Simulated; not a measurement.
# Phonons of TiRh (Pm-3m) against volume

Wanted: mode Grüneisen parameters of TiRh (Pm-3m).

Main program and level: unnamed code; DFT PBEsol, scalar-relativistic, plane waves, PAW; PAW set soft_1.

This is a report of a sequence of runs, with most program output left out.

## (1) Set-up

Symmetry: Pm-3m, No. 221, cubic system. The conventional cell has a = 3.071 Å, b = 3.071 Å, c = 3.071 Å, α = 90.00°, β = 90.00°, γ = 90.00°. Ti has 8 Rh at 2.66 Å nearest. Nearest to Rh lie 8 Ti at 2.66 Å. Farther neighbours are not listed.

## (2) Response at finite wavevector

The cell comes from relaxations at this level that are not shown. Stability and thermal properties need the whole zone. Linear response on a 4×4×4 q mesh gives force constants as far as a supercell of that size would.

The input, input.yaml:

```yaml
crystal:
  lattice:
    - [3.070674756, 0.0, 0.0]
    - [0.0, 3.070674756, 0.0]
    - [0.0, 0.0, 3.070674756]
  atoms:
    - { symbol: Ti, position: [0.5, 0.5, 0.5] }
    - { symbol: Rh, position: [0.0, 0.0, 0.0] }
kpoints:
  mp_grid: { grid: [16, 16, 16] }
hamiltonian:
  xc: pbesol
  pseudopotentials: { kind: paw, paw: { folder: soft_1 }, xc_functional: pbe }
scf:
  occupations: { method: methfessel_paxton, width: 0.2 }
output:
  eigenvalues: true
phonons:
  method: dfpt
  qmesh: [4, 4, 4]
  temperatures: { t_max: 1000, t_step: 50 }
  qpath:
    path:
      - [[0.0, 0.0, 0.0], [0.0, 0.5, 0.0], [0.5, 0.5, 0.0], [0.0, 0.0, 0.0], [0.5, 0.5, 0.5], [0.0, 0.5, 0.0]]
      - [[0.5, 0.5, 0.5], [0.5, 0.5, 0.0]]
    npoints: 10
```

Launch:

```
> dft run input.yaml --threads 4 --pin off --max-ram 10240MiB --backend cpu --events-out ev --progress --plain --runs-dir out
```

Wall time 5.2 min (4 threads of Intel Xeon 6975P-C (Granite Rapids), shared host); peak memory 3.4 GiB; 20 min of CPU time.

Numbers from this step:

| Property | Result |
| --- | --- |
| volume per atom | 14.48 Å³ |
| gap on the k-mesh | 0 eV |
| sum-rule residual before enforcement | 5.64e-5 eV/Å² |
| lowest frequency on the path | -98.34 cm⁻¹ |
| point group | m-3m |
| highest frequency on the path or at a solved wavevector | 266.7 cm⁻¹ |
| highest optical mode at the zone centre (no LO-TO term) | 193.4 cm⁻¹ |
| lowest optical zone-centre mode | 193.4 cm⁻¹ |
| lowest mode on the q mesh (acoustic modes at Γ apart) | -98.34 cm⁻¹ |

Frequencies (cm⁻¹) solved at each irreducible wavevector; negative means imaginary. Frequencies by wavevector, by row:

```
q in reciprocal lattice units  star  mode 1  mode 2  mode 3  mode 4  mode 5  mode 6
                        0 0 0     1       0       0       0   193.4   193.4   193.4
                     0 0 0.25     6    64.5    64.5    98.2   183.6   183.6   198.4
                     0 0 -0.5     3      63      63   129.4   170.7   170.7   258.8
                  0 0.25 0.25    12    -6.5    71.8      79   175.8   206.8   219.6
                  0 0.25 -0.5    12     -44    67.2      69   172.9   219.7   266.4
                  0 -0.5 -0.5     3    35.7    35.7    63.3   172.8   251.9   251.9
               0.25 0.25 0.25     8   -98.3    18.9    18.9   206.2   207.2   207.2
               0.25 0.25 -0.5    12   -47.5    77.6    80.2   199.6   207.2   257.4
               0.25 -0.5 -0.5     6    51.9    81.2    81.2   198.3   245.1   245.1
               -0.5 -0.5 -0.5     1      87      87      87   232.6   232.6   232.6
```

Symmetry leaves 10 wavevectors to solve. The lowest mode among them, the acoustic zeros apart, lies at q = (0.25, 0.25, 0.25) and is imaginary, 98.3i cm⁻¹, so the energy falls along it.

## (3) Relaxing at another volume, volume ratio 0.97

The volume is scaled by 0.97 and held; symmetry leaves nothing to relax, so this is a single point. The modes can then be followed against volume.

input.yaml, the sections that differ from step 2:

```yaml
crystal:
  lattice:
    - [3.0396557185, 0.0, 0.0]
    - [0.0, 3.0396557185, 0.0]
    - [0.0, 0.0, 3.0396557185]
  atoms:
    - { symbol: Ti, position: [0.5, 0.5, 0.5] }
    - { symbol: Rh, position: [0.0, 0.0, 0.0] }
output:
  forces: true
  stress: true
  eigenvalues: true
# kpoints, hamiltonian, scf: as in step 2
# phonons: removed
```

It took 0.99 s on 4 threads; peak memory 0.44 GiB.

This step gave:

- pressure: 6.752 GPa
- volume per atom: 14.04 Å³

The run ends at a pressure of 6.75 GPa.

## (4) Phonons at the other volume, volume ratio 0.97

The phonons are repeated at this volume on the same k and q meshes.

Edit input.yaml of step 3 so:

```diff
@@ -16,4 +16,11 @@
 output:
-  forces: true
-  stress: true
   eigenvalues: true
+phonons:
+  method: dfpt
+  qmesh: [4, 4, 4]
+  temperatures: { t_max: 1000, t_step: 50 }
+  qpath:
+    path:
+      - [[0.0, 0.0, 0.0], [0.0, 0.5, 0.0], [0.5, 0.5, 0.0], [0.0, 0.0, 0.0], [0.5, 0.5, 0.5], [0.0, 0.5, 0.0]]
+      - [[0.5, 0.5, 0.5], [0.5, 0.5, 0.0]]
+    npoints: 10
```

It took 5.2 min on 4 threads; peak memory 3.3 GiB; 19 min of CPU time.

Numbers from this step:

```yaml
sum_rule_residual_before_enforcement: 7.68e-5 eV/Å²
lowest_frequency_on_the_path: -101.5 cm⁻¹
highest_frequency_on_the_path_or_at_a_solved_wavevector: 282.0 cm⁻¹
highest_optical_mode_at_the_zone_centre_no_lo_to_term: 209.2 cm⁻¹
lowest_optical_zone_centre_mode: 209.2 cm⁻¹
lowest_mode_on_the_q_mesh_acoustic_modes_at_gamma_apart: -101.5 cm⁻¹
```

Frequencies (cm⁻¹) solved at each irreducible wavevector; negative means imaginary. Frequencies by wavevector, by row:

```csv
q in reciprocal lattice units,star,mode 1,mode 2,mode 3,mode 4,mode 5,mode 6
0 0 0,1,0,0,0,209.2,209.2,209.2
0 0 0.25,6,69,69,107.5,197.3,197.3,211
0 0 -0.5,3,73.3,73.3,140.1,180.9,180.9,269.2
0 0.25 0.25,12,4.1,82.1,86.3,189.2,219.1,238
0 0.25 -0.5,12,-38,71.4,78.5,184.3,236.9,282
0 -0.5 -0.5,3,37.7,37.7,77.6,185.1,271.4,271.4
0.25 0.25 0.25,8,-101.5,31.5,31.5,221.1,223,223
0.25 0.25 -0.5,12,-40.9,82.9,94.7,211.9,225.4,273.7
0.25 -0.5 -0.5,6,71.6,89.4,89.4,211.4,261.7,261.7
-0.5 -0.5 -0.5,1,102.3,102.3,102.3,244.8,244.8,244.8
```

The highest optical mode at the zone centre (no LO-TO term) is 209.2 cm⁻¹, +15.8 cm⁻¹ against the base run.

## (5) Relaxing at another volume, volume ratio 1.03

The volume is scaled by 1.03 and held; symmetry leaves nothing to relax, so this is a single point. The modes can then be followed against volume.

input.yaml, the sections that differ from step 4:

```yaml
crystal:
  lattice:
    - [3.1010794537, 0.0, 0.0]
    - [0.0, 3.1010794537, 0.0]
    - [0.0, 0.0, 3.1010794537]
  atoms:
    - { symbol: Ti, position: [0.5, 0.5, 0.5] }
    - { symbol: Rh, position: [0.0, 0.0, 0.0] }
output:
  forces: true
  stress: true
  eigenvalues: true
# kpoints, hamiltonian, scf: as in step 4
# phonons: removed
```

Wall time 1.1 s (4 threads); peak memory 0.45 GiB.

This step gave:

```
pressure        : -5.746 GPa
volume per atom : 14.91 Å³
```

The run ends at a pressure of -5.75 GPa.

## (6) Phonons at the other volume, volume ratio 1.03

Edit input.yaml of step 5 so:

```diff
@@ -16,4 +16,11 @@
 output:
-  forces: true
-  stress: true
   eigenvalues: true
+phonons:
+  method: dfpt
+  qmesh: [4, 4, 4]
+  temperatures: { t_max: 1000, t_step: 50 }
+  qpath:
+    path:
+      - [[0.0, 0.0, 0.0], [0.0, 0.5, 0.0], [0.5, 0.5, 0.0], [0.0, 0.0, 0.0], [0.5, 0.5, 0.5], [0.0, 0.5, 0.0]]
+      - [[0.5, 0.5, 0.5], [0.5, 0.5, 0.0]]
+    npoints: 10
```

Elapsed: 5.3 min, on 4 threads; peak memory 3.4 GiB; 20 min of CPU time.

Numbers from this step:

| Quantity | Value |
| --- | --- |
| sum-rule residual before enforcement | 5.14e-5 eV/Å² |
| lowest frequency on the path | -95.33 cm⁻¹ |
| highest frequency on the path or at a solved wavevector | 252.9 cm⁻¹ |
| highest optical mode at the zone centre (no LO-TO term) | 177.6 cm⁻¹ |
| lowest optical zone-centre mode | 177.6 cm⁻¹ |
| lowest mode on the q mesh (acoustic modes at Γ apart) | -95.33 cm⁻¹ |

Frequencies (cm⁻¹) solved at each irreducible wavevector; negative means imaginary. Frequencies by wavevector, by row:

```
q in reciprocal lattice units  star  mode 1  mode 2  mode 3  mode 4  mode 5  mode 6
                        0 0 0     1       0       0       0   177.6   177.6   177.6
                     0 0 0.25     6      60      60    88.9   169.9   169.9   186.1
                     0 0 -0.5     3    51.9    51.9     119   160.6   160.6   248.5
                  0 0.25 0.25    12   -11.8    60.6    71.4   162.7   194.9   201.5
                  0 0.25 -0.5    12   -49.8      55      66   161.8   203.2   251.3
                  0 -0.5 -0.5     3    31.7    31.7    46.8   160.8   233.2   233.2
               0.25 0.25 0.25     8   -95.3   -15.4   -15.4     192     192     192
               0.25 0.25 -0.5    12   -53.5    64.6    72.1   187.7   189.5   241.8
               0.25 -0.5 -0.5     6    23.4    72.3    72.3   185.7   229.3   229.3
               -0.5 -0.5 -0.5     1    70.8    70.8    70.8   220.5   220.5   220.5
```

The highest optical mode at the zone centre (no LO-TO term) is 177.6 cm⁻¹, -15.7 cm⁻¹ against the base run.

## (7) Grüneisen parameters

The Grüneisen parameter of a mode is minus the logarithmic change of its frequency with volume, −d ln ω / d ln V; weighted by heat capacity it gives the expansion.

This step gave:

- bulk modulus: 208.2 GPa

Phonon branches along the path, in cm⁻¹:

| point | branch 1 | branch 2 | branch 3 | branch 4 | branch 5 | branch 6 |
| --- | --- | --- | --- | --- | --- | --- |
| Γ | 0 | 0 | 0 | 193 | 193 | 193 |
| halfway | 64 | 64 | 98 | 184 | 184 | 198 |
| X | 63 | 63 | 129 | 171 | 171 | 259 |
| halfway | -44 | 67 | 69 | 173 | 220 | 266 |
| M | 36 | 36 | 63 | 173 | 252 | 252 |
| halfway | -6 | 72 | 79 | 176 | 207 | 220 |
| Γ | 0 | 0 | 0 | 193 | 193 | 193 |
| halfway | -98 | 19 | 19 | 206 | 207 | 207 |
| R | 87 | 87 | 87 | 233 | 233 | 233 |
| halfway | -48 | 78 | 80 | 200 | 207 | 257 |
| X | 63 | 63 | 129 | 171 | 171 | 259 |
| jump to R | 87 | 87 | 87 | 233 | 233 | 233 |
| halfway | 52 | 81 | 81 | 198 | 245 | 245 |
| M | 36 | 36 | 63 | 173 | 252 | 252 |

The same for volume x 0.97:

```
point  branch 1  branch 2  branch 3  branch 4  branch 5  branch 6
    Γ         0         0         0       209       209       209
    X        73        73       140       181       181       269
    M        38        38        78       185       271       271
    Γ         0         0         0       209       209       209
    R       102       102       102       245       245       245
    X        73        73       140       181       181       269
    R       102       102       102       245       245       245
    M        38        38        78       185       271       271
```

The same for volume x 1.03:

```csv
point,branch 1,branch 2,branch 3,branch 4,branch 5,branch 6
Γ,0,0,0,178,178,178
X,52,52,119,161,161,248
M,32,32,47,161,233,233
Γ,0,0,0,178,178,178
R,71,71,71,220,220,220
X,52,52,119,161,161,248
R,71,71,71,220,220,220
M,32,32,47,161,233,233
```

## (8) Outcome

* bulk modulus: 208 GPa

In words: No expansion is given, because modes are imaginary at one volume or more. The highest optical mode at Γ goes from 209 to 178 cm⁻¹ as the cell grows, a Grüneisen parameter of 2.72. Branches are matched by rank, so values near crossings are rough. With no gap, or one that is small against the smearing, the frequencies hang on the k mesh and the smearing, most of all near Kohn anomalies. The phonon runs are without spin polarisation, although the cell has an odd electron count. The PAW files were made for PBE and serve the other functionals too.

[Logs are printed without paths, hosts, clocks, repeated set-up lines and the standing remarks that a program may print on its own settings, such as how far it seeks lower states.]

[Hosts, paths, dates, database ids (printed as entryN), source tags and the programs' standing remarks are cut or masked in the printed files.]
